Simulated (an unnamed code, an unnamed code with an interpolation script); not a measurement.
Planning a run of the unnamed code on Sr2H6Ru (Fm-3m). The input:

```yaml
crystal:
  lattice:
    - [0.0, 3.8, 3.8]
    - [3.8, 0.0, 3.8]
    - [3.8, 3.8, 0.0]
  atoms:
    - { symbol: Sr, position: [0.25, 0.25, 0.25] }
    - { symbol: Sr, position: [0.75, 0.75, 0.75] }
    - { symbol: H, position: [0.777, 0.223, 0.223] }
    - { symbol: H, position: [0.223, 0.777, 0.223] }
    - { symbol: H, position: [0.223, 0.777, 0.777] }
    - { symbol: H, position: [0.777, 0.223, 0.777] }
    - { symbol: H, position: [0.223, 0.223, 0.777] }
    - { symbol: H, position: [0.777, 0.777, 0.223] }
    - { symbol: Ru, position: [0.0, 0.0, 0.0] }
kpoints:
  mp_grid: { grid: [4, 4, 4] }
hamiltonian:
  xc: lda
  pseudopotentials: { kind: paw, paw: { folder: soft_1 }, xc_functional: pbe }
scf:
  occupations: { method: fixed }
gw:
  n_empty_bands: 457
  ecut_chi: 150.0
  qp_bands: [v9, c1]
  screening: { model: contour_deformation }
```

```sh
dft run input.yaml --threads 8 --pin off --max-ram 18432MiB --backend cpu --events-out ev --progress --plain --runs-dir out
```

Q: How long will it take on 8 threads of AMD EPYC 9B45 (Zen 5), shared host, and how much memory?

It took 36 s; on shared hardware allow 18 s to 72 s. Peak host memory was 2.9 GiB. The sizes that set the cost: 2109 plane waves a state, 8 irreducible k points, 478 bands summed, 459 plane waves in the screening and 11 SCF cycles.

The screening grows as filled bands × empty bands × pairs of k points, times the square of the screening basis for the matrix.

[Paths, hosts, dates, memory and timing lines, banners, echoed tables and standing remarks are left out of the program output.]

[Logs are printed without paths, hosts, clocks, repeated set-up lines and the standing remarks that a program may print on its own settings, such as how far it seeks lower states.]

[Runs of the session that timed out or met a known fault of the program may be left out.]

[Hosts, paths, dates, database ids (printed as entryN), source tags and the programs' standing remarks are cut or masked in the printed files.]
